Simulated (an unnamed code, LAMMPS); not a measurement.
# Elastic response of Zn23Cd16S39 with crystalline order left by the classical run (78 atoms)

How stiff is Zn23Cd16S39 with crystalline order left by the classical run (78 atoms), and how do its levels respond to strain?

Program: the unnamed code. Level of theory: Kohn-Sham DFT, PBE, PAW (set soft_1), plane waves. Results are calculated unless marked as measured.

## 1. The starting structure

The cell holds 78 atoms: 23 Zn, 16 Cd and 39 S. Its edges and angles: a = 12.226 Å, b = 12.226 Å, c = 12.226 Å, α = 90.0°, β = 90.0°, γ = 90.0°. 78 atoms (23 Zn, 16 Cd, 39 S) placed at random at 4.14 g/cm³, melted at 2500 K for 10 ps at fixed volume with the Stillinger-Weber II-VI potential (Zhou et al., Phys. Rev. B 88, 085309 (2013)). Quenched from 2500 K to 500 K at 5 K/ps and fixed volume, held 5 ps.

Limits known from the start: The quench rate of 5 K/ps is many orders above laboratory rates, so the cell is likely richer in defects and strain than a real sample. The starting topology of bonds comes from the classical model, and needn't be the one that DFT or experiment would give. Sampling is at Γ alone.

## 2. Single point at the start

A single point comes first, to see the forces before anything moves.

Input file input.yaml:

```yaml
crystal:
  lattice:
    - [12.2258, 0.0, 0.0]
    - [0.0, 12.2258, 0.0]
    - [0.0, 0.0, 12.2258]
  atoms:
    - { symbol: Zn, position: [0.73864, 0.56342, 0.03481] }
    - { symbol: Zn, position: [0.30035, 0.54545, 0.32033] }
    - { symbol: Zn, position: [0.96181, 0.09425, 0.98156] }
    - { symbol: Zn, position: [0.96706, 0.09009, 0.29226] }
    - { symbol: Zn, position: [0.52256, 0.72576, 0.1592] }
    - { symbol: Zn, position: [0.61773, 0.99978, 0.30148] }
    - { symbol: Zn, position: [0.28862, 0.55307, 0.98384] }
    - { symbol: Zn, position: [0.83412, 0.83257, 0.18063] }
    - { symbol: Zn, position: [0.29678, 0.86538, 0.2689] }
    - { symbol: Zn, position: [0.63624, 0.97004, 0.96658] }
    - { symbol: Zn, position: [0.40085, 0.13607, 0.09889] }
    - { symbol: Zn, position: [0.05833, 0.67836, 0.08679] }
    - { symbol: Zn, position: [0.22336, 0.2637, 0.13149] }
    - { symbol: Zn, position: [0.50027, 0.40459, 0.56544] }
    - { symbol: Zn, position: [0.2992, 0.88363, 0.97105] }
    - { symbol: Zn, position: [0.84478, 0.84393, 0.49539] }
    - { symbol: Zn, position: [0.06227, 0.70413, 0.77859] }
    - { symbol: Zn, position: [0.51731, 0.72004, 0.49531] }
    - { symbol: Zn, position: [0.84097, 0.80816, 0.85264] }
    - { symbol: Zn, position: [0.50373, 0.40239, 0.90019] }
    - { symbol: Zn, position: [0.97251, 0.41136, 0.58976] }
    - { symbol: Zn, position: [0.73191, 0.24097, 0.10804] }
    - { symbol: Zn, position: [0.51655, 0.72861, 0.83305] }
    - { symbol: Cd, position: [0.74323, 0.56243, 0.36261] }
    - { symbol: Cd, position: [0.39755, 0.14572, 0.7758] }
    - { symbol: Cd, position: [0.97648, 0.40296, 0.23956] }
    - { symbol: Cd, position: [0.2777, 0.55368, 0.65073] }
    - { symbol: Cd, position: [0.73199, 0.24951, 0.42458] }
    - { symbol: Cd, position: [0.73576, 0.58292, 0.69782] }
    - { symbol: Cd, position: [0.20797, 0.2665, 0.78289] }
    - { symbol: Cd, position: [0.28617, 0.87331, 0.62462] }
    - { symbol: Cd, position: [0.50788, 0.37914, 0.21858] }
    - { symbol: Cd, position: [0.97255, 0.41317, 0.91714] }
    - { symbol: Cd, position: [0.96324, 0.0773, 0.6364] }
    - { symbol: Cd, position: [0.72896, 0.25453, 0.77772] }
    - { symbol: Cd, position: [0.39573, 0.13213, 0.44542] }
    - { symbol: Cd, position: [0.62286, 0.98547, 0.63785] }
    - { symbol: Cd, position: [0.06688, 0.69271, 0.42108] }
    - { symbol: Cd, position: [0.19715, 0.26501, 0.45468] }
    - { symbol: S, position: [0.87326, 0.74012, 0.67771] }
    - { symbol: S, position: [0.54311, 0.29483, 0.7268] }
    - { symbol: S, position: [0.44064, 0.02309, 0.95038] }
    - { symbol: S, position: [0.64972, 0.86884, 0.14173] }
    - { symbol: S, position: [0.9811, 0.98525, 0.44904] }
    - { symbol: S, position: [0.84439, 0.39837, 0.08069] }
    - { symbol: S, position: [0.53631, 0.29289, 0.40784] }
    - { symbol: S, position: [0.32099, 0.43967, 0.81484] }
    - { symbol: S, position: [0.16873, 0.84495, 0.11746] }
    - { symbol: S, position: [0.09988, 0.58223, 0.24298] }
    - { symbol: S, position: [0.42667, 0.02429, 0.2621] }
    - { symbol: S, position: [0.08303, 0.26329, 0.62503] }
    - { symbol: S, position: [0.86876, 0.40006, 0.4175] }
    - { symbol: S, position: [0.87159, 0.72976, 0.35399] }
    - { symbol: S, position: [0.10001, 0.58215, 0.91984] }
    - { symbol: S, position: [0.40537, 0.71136, 0.65588] }
    - { symbol: S, position: [0.1898, 0.86719, 0.80711] }
    - { symbol: S, position: [0.07179, 0.58297, 0.60378] }
    - { symbol: S, position: [0.30584, 0.43428, 0.15263] }
    - { symbol: S, position: [0.62428, 0.56571, 0.87124] }
    - { symbol: S, position: [0.42698, 0.02438, 0.62222] }
    - { symbol: S, position: [0.10424, 0.24497, 0.96928] }
    - { symbol: S, position: [0.77185, 0.12913, 0.27194] }
    - { symbol: S, position: [0.41194, 0.71984, 0.9967] }
    - { symbol: S, position: [0.76371, 0.12974, 0.95798] }
    - { symbol: S, position: [0.62116, 0.56286, 0.20069] }
    - { symbol: S, position: [0.76618, 0.1294, 0.60727] }
    - { symbol: S, position: [0.54496, 0.27404, 0.0572] }
    - { symbol: S, position: [0.64918, 0.87738, 0.4591] }
    - { symbol: S, position: [0.98206, 0.97907, 0.13836] }
    - { symbol: S, position: [0.31296, 0.44803, 0.48876] }
    - { symbol: S, position: [0.09731, 0.24111, 0.27532] }
    - { symbol: S, position: [0.4057, 0.70626, 0.3273] }
    - { symbol: S, position: [0.97477, 0.97388, 0.82467] }
    - { symbol: S, position: [0.86097, 0.41564, 0.74209] }
    - { symbol: S, position: [0.18523, 0.85452, 0.44117] }
    - { symbol: S, position: [0.64066, 0.86083, 0.80519] }
    - { symbol: S, position: [0.6173, 0.55476, 0.52627] }
    - { symbol: S, position: [0.86626, 0.7149, 0.03473] }
kpoints:
  mp_grid: { grid: [1, 1, 1] }
hamiltonian:
  xc: pbe
  pseudopotentials: { kind: paw, paw: { folder: soft_1 } }
scf:
  occupations: { method: gaussian, width: 0.05 }
output:
  forces: true
```

The run is started by

```console
$ dft run input.yaml --threads 4 --pin off --max-ram 8192MiB --backend cpu --events-out ev --progress --plain --runs-dir out
```

Numbers of over 12 decimals in the logs are rounded to 6 here.

What it wrote:

```text
Engine: dft, aarch64-unknown-linux-gnu
Pseudopotentials: kind: paw
Pseudopotential: Zn, paw, valence charge 12, recommended cutoff 420 eV (normal), soft_1/Zn.paw
Pseudopotential: Cd, paw, valence charge 20, recommended cutoff 420 eV (normal), soft_1/Cd.paw
Pseudopotential: S, paw, valence charge 6, recommended cutoff 420 eV (normal), soft_1/S.paw
[... 5 lines on functional and potentials left out ...]
Crystal: 78 atoms, lattice volume = 1827.393 Å³
Basis set: ecut = 420 eV, 35729 PW (Γ), exchange–correlation on 180×180×180 points (8 copies of the dense FFT grid, shifted against one another)
Bands: 493, of which v1, the nominal top of the filled ones, is band 415 counted from 1 (414 counted from 0)
Symmetry: 1 space group operations
Space group: P1 (ITA 1), of the structure as read, at distance tolerance 1.2e-4 Å
k-points: 1
[... 7 lines on functional and potentials left out ...]
Initial density: superposition of atomic densities (chi_scale 0.1, normalization cell, long waves kept (reshape's long-wave potential 0.49 eV rms))
Initial wavefunctions: pseudopotential atomic-orbital guess
Functional: x = pbe(κ = 0.804, μ = 0.219515), c = pbe(β = 0.066725)
SCF iter   1: F=—  HF=-243636.391064 eV  |F-HF|=—  |Δ(HF+E_count)|=         —  Δρ=3.68e-2  dr2=5.35e1  ethr=3.10e-3  ⟨swp⟩=7.0  Hψ=2026  notcnv=0  defer=34
preconditioner: auto → Resta (q_TF=auto, 2.392 Å⁻¹)  ε∞=5.9  [insulator: Δε(μ)=0.193 eV  Ē_g=10.415 eV  σ=0.050 eV  W_gap=0.99  n_scr=436 (ndim 8)  ℏωp=23.0 eV  f_vac=0.044  D(μ)=1.10/eV (n_scr^D=0)  ε∞_Penn≈5.9]
SCF iter   2: F=—  HF=-243630.812827 eV  |F-HF|=—  |Δ(HF+E_count)|=    5.58e0  Δρ=2.06e-2  dr2=2.03e1  ethr=3.10e-3  ⟨swp⟩=3.0  Hψ=888  notcnv=0  defer=73
preconditioner: auto → LDOS  [insulator: Δε(μ)=0.128 eV  Ē_g=10.175 eV  σ=0.050 eV  W_gap=0.93  n_scr=436 (ndim 8)  ℏωp=23.0 eV  f_vac=0.047  D(μ)=8.77/eV (n_scr^D=26)  ε∞_Penn≈6.1  β→1.0]
SCF iter   3: F=—  HF=-243629.509331 eV  |F-HF|=—  |Δ(HF+E_count)|=    1.30e0  Δρ=1.44e-2  dr2=1.43e1  ethr=2.45e-3  ⟨swp⟩=3.0  Hψ=878  notcnv=0  defer=61
automatic band count: iteration 3 solves 481 bands in place of 493: the levels show a gap, and the empty bands left out lie too high to hold charge; the band table lists the bands solved (type scf.n_extra_bands for more)
SCF iter   4: F=—  HF=-243628.629578 eV  |F-HF|=—  |Δ(HF+E_count)|=   8.80e-1  Δρ=6.30e-3  dr2=3.18e0  ethr=1.72e-3  ⟨swp⟩=2.0  Hψ=555  notcnv=0  defer=61
SCF iter   5: F=—  HF=-243628.520541 eV  |F-HF|=—  |Δ(HF+E_count)|=   1.09e-1  Δρ=4.38e-3  dr2=1.57e0  ethr=3.83e-4  ⟨swp⟩=3.0  Hψ=425  notcnv=0  defer=61
SCF iter   6: F=—  HF=-243628.404909 eV  |F-HF|=—  |Δ(HF+E_count)|=   1.16e-1  Δρ=1.52e-3  dr2=1.81e-1  ethr=1.90e-4  ⟨swp⟩=4.0  Hψ=572  notcnv=0  defer=55
SCF iter   7: F=—  HF=-243628.403606 eV  |F-HF|=—  |Δ(HF+E_count)|=   1.30e-3  Δρ=1.73e-3  dr2=3.01e-1  ethr=2.18e-5  ⟨swp⟩=2.0  Hψ=439  notcnv=0  defer=55
SCF iter   8: F=—  HF=-243628.397968 eV  |F-HF|=—  |Δ(HF+E_count)|=   5.64e-3  Δρ=5.90e-4  dr2=2.01e-2  ethr=2.18e-5  ⟨swp⟩=3.0  Hψ=806  notcnv=0  defer=67
automatic band count: iteration 8 solves 493 bands in place of 481: the levels no longer show a gap clear of their residuals, so the SCF keeps every band
SCF iter   9: F=—  HF=-243628.397990 eV  |F-HF|=—  |Δ(HF+E_count)|=   2.19e-5  Δρ=6.46e-4  dr2=3.55e-2  ethr=2.42e-6  ⟨swp⟩=1.0  Hψ=567  notcnv=0  defer=67
SCF iter  10: F=—  HF=-243628.396901 eV  |F-HF|=—  |Δ(HF+E_count)|=   1.09e-3  Δρ=2.49e-4  dr2=2.63e-3  ethr=2.42e-6  ⟨swp⟩=2.0  Hψ=428  notcnv=0  defer=67
[...]
SCF iter  16: F=—  HF=-243628.399774 eV  |F-HF|=—  |Δ(HF+E_count)|=   2.33e-6  Δρ=1.48e-5  dr2=1.03e-5  ethr=2.83e-9  ⟨swp⟩=2.0  Hψ=738  notcnv=0  defer=67
SCF iter  17: F=—  HF=-243628.399774 eV  |F-HF|=—  |Δ(HF+E_count)|=   6.25e-7  Δρ=1.15e-5  dr2=6.00e-6  ethr=1.24e-9  ⟨swp⟩=2.0  Hψ=652  notcnv=0  defer=67
SCF iter  18: F=—  HF=-243628.399773 eV  |F-HF|=—  |Δ(HF+E_count)|=   4.62e-7  Δρ=8.87e-6  dr2=3.36e-6  ethr=7.23e-10  ⟨swp⟩=2.0  Hψ=659  notcnv=0  defer=67
SCF iter  19: F=—  HF=-243628.399773 eV  |F-HF|=—  |Δ(HF+E_count)|=   2.19e-7  Δρ=7.17e-6  dr2=2.22e-6  ethr=4.05e-10  ⟨swp⟩=2.0  Hψ=659  notcnv=0  defer=67
SCF iter  20: F=—  HF=-243628.399773 eV  |F-HF|=—  |Δ(HF+E_count)|=   1.86e-7  Δρ=5.06e-6  dr2=1.20e-6  ethr=2.68e-10  ⟨swp⟩=2.0  Hψ=500  notcnv=0  defer=67
SCF iter  21: F=—  HF=-243628.399773 eV  |F-HF|=—  |Δ(HF+E_count)|=   8.73e-8  Δρ=4.18e-6  dr2=6.63e-7  ethr=1.45e-10  ⟨swp⟩=2.0  Hψ=659  notcnv=0  defer=67
SCF iter  22: F=—  HF=-243628.399773 eV  |F-HF|=—  |Δ(HF+E_count)|=   5.78e-8  Δρ=2.75e-6  dr2=3.64e-7  ethr=7.99e-11  ⟨swp⟩=2.0  Hψ=658  notcnv=0  defer=67
SCF iter  23: F=—  HF=-243628.399773 eV  |F-HF|=—  |Δ(HF+E_count)|=   3.18e-8  Δρ=2.02e-6  dr2=1.71e-7  ethr=4.38e-11  ⟨swp⟩=2.0  Hψ=657  notcnv=0  defer=67
SCF iter  24: F=—  HF=-243628.399773 eV  |F-HF|=—  |Δ(HF+E_count)|=   8.44e-9  Δρ=1.69e-6  dr2=1.16e-7  ethr=1.20e-11  ⟨swp⟩=4.0  Hψ=1481  notcnv=0
SCF iter  25: F=-243628.399773 eV  HF=-243628.399773 eV  |F-HF|=4.79e-8  |Δ(HF+E_count)|=   9.55e-9  Δρ=1.18e-6  dr2=5.88e-8  ethr=1.20e-11  ⟨swp⟩=3.0  Hψ=1232  notcnv=0
SCF 1 converged in 25 iterations: F = -243628.399773 eV  dr2 = 5.88e-8
  greatest PAW one-centre occupation: 1.000 electrons in one spin orbital (limit 2), on the Cd atom at site 29 (counted from 0), in its partial waves of l = 0
SCF converged after 25 iterations
Free energy (F): -243628.399773 eV
Harris-Foulkes:  -243628.399773 eV  (|F-HF|=4.79e-8)
Internal energy: -243628.336591 eV  (E = F + TS)
E sigma→0 (E₀):  -243628.368182 eV
Entropy (-TS):   -0.063181 eV (-0.810 meV/atom)
Fermi energy:    6.248899 eV
--- Per-component energies (eV) ---
  E_band       = -8660.726315
  E_kinetic    = 14481.283436
  E_local      = -123376.584418  (includes V_loc(G=0)·N_el)
  E_nonlocal   = 22149.565902
  E_hartree    = 52264.594908
  E_xc         = -7737.804749
  E_vxc        = -7483.351922  (∫ρ·V_xc dr)
  E_paw        = -132975.176185  (= ΣΔE_a)
  E_vpaw       = -18960.827743  (= ΣTr[D̂ρ^β])
  E_aug_tail   = -0.000377  (compensation charges beyond the density's cutoff)
  E_ewald      = -68434.215109
  E_smearing   = -0.063181  (= −TS)
  E_closure    = -0.000000  (closes the sum)
  Σ components = -243628.399773   (vs F -243628.399773, Δ=0.00e0)
--- Forces (eV/Å), atoms counted from 1 ---
  atom   1  Zn    -0.11985487    -0.00466732     0.41772823
  atom   2  Zn    -0.39005483     0.01259576    -0.38643623
  atom   3  Zn     0.08772954    -0.42827863    -0.33655772
  atom   4  Zn    -0.03263057    -0.24655381    -0.18363643
  atom   5  Zn    -0.03121363    -0.34899451     0.27613397
  atom   6  Zn     0.39942568    -0.74235692    -0.37466785
  atom   7  Zn     0.06542161    -0.06222814    -0.19732811
  atom   8  Zn     0.37156414     0.18442625     0.15511840
  atom   9  Zn    -0.37744115    -0.36724865     0.43012547
  atom  10  Zn    -0.05312872     0.08824574     0.16813379
  atom  11  Zn     0.38866042    -0.05790541    -0.01780741
  atom  12  Zn     0.03190871     0.21823855    -0.28277930
  atom  13  Zn    -0.37530650     0.07011071    -0.35942360
  atom  14  Zn     0.04785822    -0.09378484    -0.48055033
[...]
atom  77  S     -0.28843422     0.29127052     0.55298401
  atom  78  S      0.18434149    -0.15101727    -0.82306920
  max |Σ_I F_I| component: 5.26e-5 eV/Å
```

The job ended after 49 s (4 threads of Arm Neoverse V2, shared host; peak memory 2.8 GiB).

The r.m.s. force at the start is 0.43 eV/Å.

## 3. Cell and atoms relaxed

The cell is relaxed with the atoms, since the starting lattice needn't suit this functional.

Input file input.yaml:

```yaml
crystal:
  lattice:
    - [12.2258, 0.0, 0.0]
    - [0.0, 12.2258, 0.0]
    - [0.0, 0.0, 12.2258]
  atoms:
    [... the 78 atom lines of step 2 ...]
kpoints:
  mp_grid: { grid: [1, 1, 1] }
hamiltonian:
  xc: pbe
  pseudopotentials: { kind: paw, paw: { folder: soft_1 } }
scf:
  occupations: { method: gaussian, width: 0.05 }
output:
  forces: true
relax:
  f_tol: 0.05
  max_steps: 150
  cell: {}
```

What it wrote:

```text
[...]
Crystal: 78 atoms, lattice volume = 1827.393 Å³
Basis set: ecut = 420 eV, 35729 PW (Γ), exchange–correlation on 180×180×180 points (8 copies of the dense FFT grid, shifted against one another)
Bands: 498, of which v1, the nominal top of the filled ones, is band 415 counted from 1 (414 counted from 0)
Symmetry: 1 space group operations
[...]
k-points: 1
[...]
SCF iter   1: F=—  HF=-243636.387487 eV  |F-HF|=—  |Δ(HF+E_count)|=         —  Δρ=3.68e-2  dr2=5.35e1  ethr=3.10e-3  ⟨swp⟩=7.0  Hψ=2057  notcnv=0  defer=54
[...]
SCF iter  25: F=—  HF=-243628.399773 eV  |F-HF|=—  |Δ(HF+E_count)|=   8.70e-9  Δρ=1.61e-6  dr2=1.01e-7  ethr=1.20e-11  ⟨swp⟩=4.0  Hψ=1486  notcnv=0
SCF iter  26: F=-243628.399773 eV  HF=-243628.399773 eV  |F-HF|=6.45e-8  |Δ(HF+E_count)|=   5.68e-9  Δρ=1.36e-6  dr2=7.39e-8  ethr=1.20e-11  ⟨swp⟩=3.0  Hψ=1150  notcnv=0
SCF 1 converged in 26 iterations: F = -243628.399773 eV  dr2 = 7.39e-8
[...]
relax step   1: F+E_penalty+E_count = -243628.39977253 eV  Δ(F+E_penalty+E_count) = +0.000e0 eV  max|allowed force component| = 1.393e0 eV/Å  Δτ_max = 0.0000 Å  P = -1.192 GPa  Ω = 1827.393 Å³  (26 SCF iters, dr2 threshold 1.00e-7 eV, accepted)
[... from here on, the SCF cycles and remarks between the steps are left out ...]
relax step   2: F+E_penalty+E_count = -243634.52869190 eV  Δ(F+E_penalty+E_count) = -6.129e0 eV  max|allowed force component| = 8.374e-1 eV/Å  Δτ_max = 0.1344 Å  P = -0.797 GPa  Ω = 1813.340 Å³  energy of the carried Pulay correction = +4.427e-3 eV  (11 SCF iters, dr2 threshold 7.80e-6 eV, accepted)
relax step   3: F+E_penalty+E_count = -243638.34786401 eV  Δ(F+E_penalty+E_count) = -3.819e0 eV  max|allowed force component| = 7.286e-1 eV/Å  Δτ_max = 0.1919 Å  P = +0.820 GPa  Ω = 1776.663 Å³  energy of the carried Pulay correction = +1.626e-2 eV  (14 SCF iters, dr2 threshold 7.80e-6 eV, accepted)
relax step   4: F+E_penalty+E_count = -243639.95115365 eV  Δ(F+E_penalty+E_count) = -1.603e0 eV  max|allowed force component| = 8.176e-1 eV/Å  Δτ_max = 0.2000 Å  P = +0.580 GPa  Ω = 1788.360 Å³  energy of the carried Pulay correction = +1.244e-2 eV  (9 SCF iters, dr2 threshold 7.80e-6 eV, accepted)
relax step   5: F+E_penalty+E_count = -243640.79242794 eV  Δ(F+E_penalty+E_count) = -8.413e-1 eV  max|allowed force component| = 5.145e-1 eV/Å  Δτ_max = 0.1946 Å  P = +0.205 GPa  Ω = 1808.217 Å³  energy of the carried Pulay correction = +6.055e-3 eV  (8 SCF iters, dr2 threshold 7.80e-6 eV, accepted)
relax step   6: F+E_penalty+E_count = -243641.27740450 eV  Δ(F+E_penalty+E_count) = -4.850e-1 eV  max|allowed force component| = 2.623e-1 eV/Å  Δτ_max = 0.1948 Å  P = +0.038 GPa  Ω = 1820.904 Å³  energy of the carried Pulay correction = +2.037e-3 eV  (8 SCF iters, dr2 threshold 7.80e-6 eV, accepted)
relax step   7: F+E_penalty+E_count = -243641.65079642 eV  Δ(F+E_penalty+E_count) = -3.734e-1 eV  max|allowed force component| = 7.563e-2 eV/Å  Δτ_max = 0.1976 Å  P = +0.054 GPa  Ω = 1832.345 Å³  energy of the carried Pulay correction = -1.547e-3 eV  (9 SCF iters, dr2 threshold 4.30e-6 eV, accepted)
relax step   8: F+E_penalty+E_count = -243641.70233551 eV  Δ(F+E_penalty+E_count) = -5.154e-2 eV  max|allowed force component| = 1.703e-1 eV/Å  Δτ_max = 0.2000 Å  P = -0.009 GPa  Ω = 1849.702 Å³  energy of the carried Pulay correction = -6.913e-3 eV  (10 SCF iters, dr2 threshold 3.58e-7 eV, accepted)
relax step   9: F+E_penalty+E_count = -243641.75843467 eV  Δ(F+E_penalty+E_count) = -5.610e-2 eV  max|allowed force component| = 1.346e-1 eV/Å  Δτ_max = 0.1486 Å  P = -0.123 GPa  Ω = 1852.913 Å³  energy of the carried Pulay correction = -7.896e-3 eV  (8 SCF iters, dr2 threshold 1.81e-6 eV, accepted)
relax step  10: F+E_penalty+E_count = -243641.78131831 eV  Δ(F+E_penalty+E_count) = -2.288e-2 eV  max|allowed force component| = 4.922e-2 eV/Å  Δτ_max = 0.0483 Å  P = +0.064 GPa  Ω = 1844.337 Å³  energy of the carried Pulay correction = -5.263e-3 eV  (7 SCF iters, dr2 threshold 1.13e-6 eV, accepted)
relax step  11: F+E_penalty+E_count = -243641.78342719 eV  Δ(F+E_penalty+E_count) = -2.109e-3 eV  max|allowed force component| = 1.830e-2 eV/Å  Δτ_max = 0.0150 Å  P = +0.001 GPa  Ω = 1846.972 Å³  energy of the carried Pulay correction = -6.074e-3 eV  (9 SCF iters, dr2 threshold 1.71e-8 eV, accepted)
relax step  12: F+E_penalty+E_count = -243641.88251832 eV  Δ(F+E_penalty+E_count) = -9.909e-2 eV  max|allowed force component| = 1.824e-2 eV/Å  Δτ_max = 0.0000 Å  P = +0.112 GPa  Ω = 1846.972 Å³  stress off target by 3.39e-1 GPa  SCF on the basis re-selected at this cell (its energy is not comparable with the rows above)  (10 SCF iters)
relax step  13: F+E_penalty+E_count = -243641.89593380 eV  Δ(F+E_penalty+E_count) = -1.342e-2 eV  max|allowed force component| = 2.489e-2 eV/Å  Δτ_max = 0.0249 Å  P = +0.010 GPa  Ω = 1853.457 Å³  energy of the carried Pulay correction = -1.992e-3 eV  (8 SCF iters, dr2 threshold 2.88e-7 eV, accepted)
relax step  14: F+E_penalty+E_count = -243641.89800698 eV  Δ(F+E_penalty+E_count) = -2.073e-3 eV  max|allowed force component| = 2.487e-2 eV/Å  Δτ_max = 0.0000 Å  P = +0.010 GPa  Ω = 1853.457 Å³  stress off target by 3.50e-2 GPa  SCF on the basis re-selected at this cell (its energy is not comparable with the rows above)  (7 SCF iters)
[...]
SCF converged after 7 iterations
Free energy (F): -243641.898007 eV
[...]
Internal energy: -243641.898007 eV  (E = F + TS)
E sigma→0 (E₀):  -243641.898007 eV
Fermi energy:    6.163434 eV
[...]
Σ components = -243641.898007   (vs F -243641.898007, Δ=0.00e0)
--- Forces (eV/Å), atoms counted from 1 ---
  atom   1  Zn     0.00152374    -0.00156510    -0.00067211
  atom   2  Zn    -0.00159840    -0.00232423     0.00072880
  atom   3  Zn    -0.00207865     0.00557418     0.00073008
  atom   4  Zn    -0.00751019     0.00732632     0.00010395
[...]
atom  78  S     -0.00331068    -0.00035716     0.00172331
  max |Σ_I F_I| component: 4.05e-7 eV/Å
--- Stress (GPa, compression-positive) ---
        0.016529      -0.017489      -0.011476
       -0.017489       0.015979      -0.002232
       -0.011476      -0.002232      -0.002819
  P = ⅓ Tr σ = 0.0099 GPa (0.099 kbar)
--- Relaxed structure (12 steps of the walk, 12 accepted, 2 SCFs on fresh bases) ---
  F+E_penalty+E_count = -243641.89800698 eV   max|allowed force component| = 2.487e-2 eV/Å   (the final SCF, on the basis selected at the relaxed cell)
  cell:  # Å, volume = 1853.4567 Å³
    - [12.328577, -0.915559, -0.974022]
    - [-0.915559, 12.720555, 0.958302]
    - [-0.974022, 0.958302, 12.021030]
  atoms:
    - { symbol: Zn, position: [0.749410, 0.571170, 0.047100] }
    - { symbol: Zn, position: [0.286445, 0.551155, 0.299360] }
    - { symbol: Zn, position: [0.927554, 0.074009, 0.998873] }
    - { symbol: Zn, position: [0.929105, 0.072298, 0.318031] }
[...]
- { symbol: S, position: [0.880944, 0.724968, 0.044498] }
```

Wall time 7.3 min (4 threads); peak memory 2.9 GiB; 28 min of CPU time.

The relaxation converged after 12 steps, with a largest force component of 0.025 eV/Å.

[end of part 1 of 3]

[Logs are printed without paths, hosts, clocks, repeated set-up lines and the standing remarks that a program may print on its own settings, such as how far it seeks lower states.]

[Hosts, paths, dates, database ids (printed as entryN), source tags and the programs' standing remarks are cut or masked in the printed files.]
